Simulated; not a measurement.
# Direct or indirect: MgCl2 sheet (P-3m1)

```xyz
3
Lattice="3.6763 0.0067 0.0000 1.8317 3.1873 0.0000 0.0000 0.0000 17.7400" Properties=species:S:1:pos:R:3 pbc="T T T"
Cl   -0.0005   -0.0039   10.2422
Cl    1.8359    1.0611    7.4978
Mg    3.6717    2.1256    8.8700
```

Method: PBE, independent particles, without spin-orbit coupling, line width 0.15 eV (Gaussian). The band structure gives a fundamental gap of 5.97 eV. The spectrum of vertical transitions near the edge:

```json
{"E (eV)": "5.52", "absorbance (%), E ∥ xy": "0.00"}
{"E (eV)": "5.64", "absorbance (%), E ∥ xy": "0.00"}
{"E (eV)": "5.76", "absorbance (%), E ∥ xy": "0.06"}
{"E (eV)": "5.88", "absorbance (%), E ∥ xy": "0.50"}
{"E (eV)": "6.00", "absorbance (%), E ∥ xy": "1.47"}
{"E (eV)": "6.12", "absorbance (%), E ∥ xy": "2.14"}
{"E (eV)": "6.24", "absorbance (%), E ∥ xy": "2.26"}
{"E (eV)": "6.36", "absorbance (%), E ∥ xy": "2.23"}
{"E (eV)": "6.48", "absorbance (%), E ∥ xy": "2.20"}
{"E (eV)": "6.60", "absorbance (%), E ∥ xy": "2.20"}
{"E (eV)": "6.72", "absorbance (%), E ∥ xy": "2.22"}
{"E (eV)": "6.84", "absorbance (%), E ∥ xy": "2.24"}
{"E (eV)": "6.96", "absorbance (%), E ∥ xy": "2.26"}
{"E (eV)": "7.08", "absorbance (%), E ∥ xy": "2.33"}
{"E (eV)": "7.20", "absorbance (%), E ∥ xy": "2.48"}
```

**Question.** Is the gap direct or indirect, and about where do vertical transitions set in?

**Answer.** Direct: the band path has its least direct gap at the fundamental one, 5.97 eV, and the curves rise from there. Lines are broadened by 0.15 eV, which spreads the edge.

Cells made by substitution are models, which may or may not match a known phase.

Run times and hardware (PBE, MgCl2, 3 atoms, k-mesh 7×7×1, cutoff 420 eV), all on 4 threads of Intel Xeon 6975P-C (Granite Rapids), shared host:

| run | dense mesh | wall time |
| --- | --- | --- |
| cell relaxation | – | 9 s |
| SCF and bands | – | 1.9 s |
| SCF and optical response | 18×18×1 | 31 s |

[Logs are printed without paths, hosts, clocks, repeated set-up lines and the standing remarks that a program may print on its own settings, such as how far it seeks lower states.]
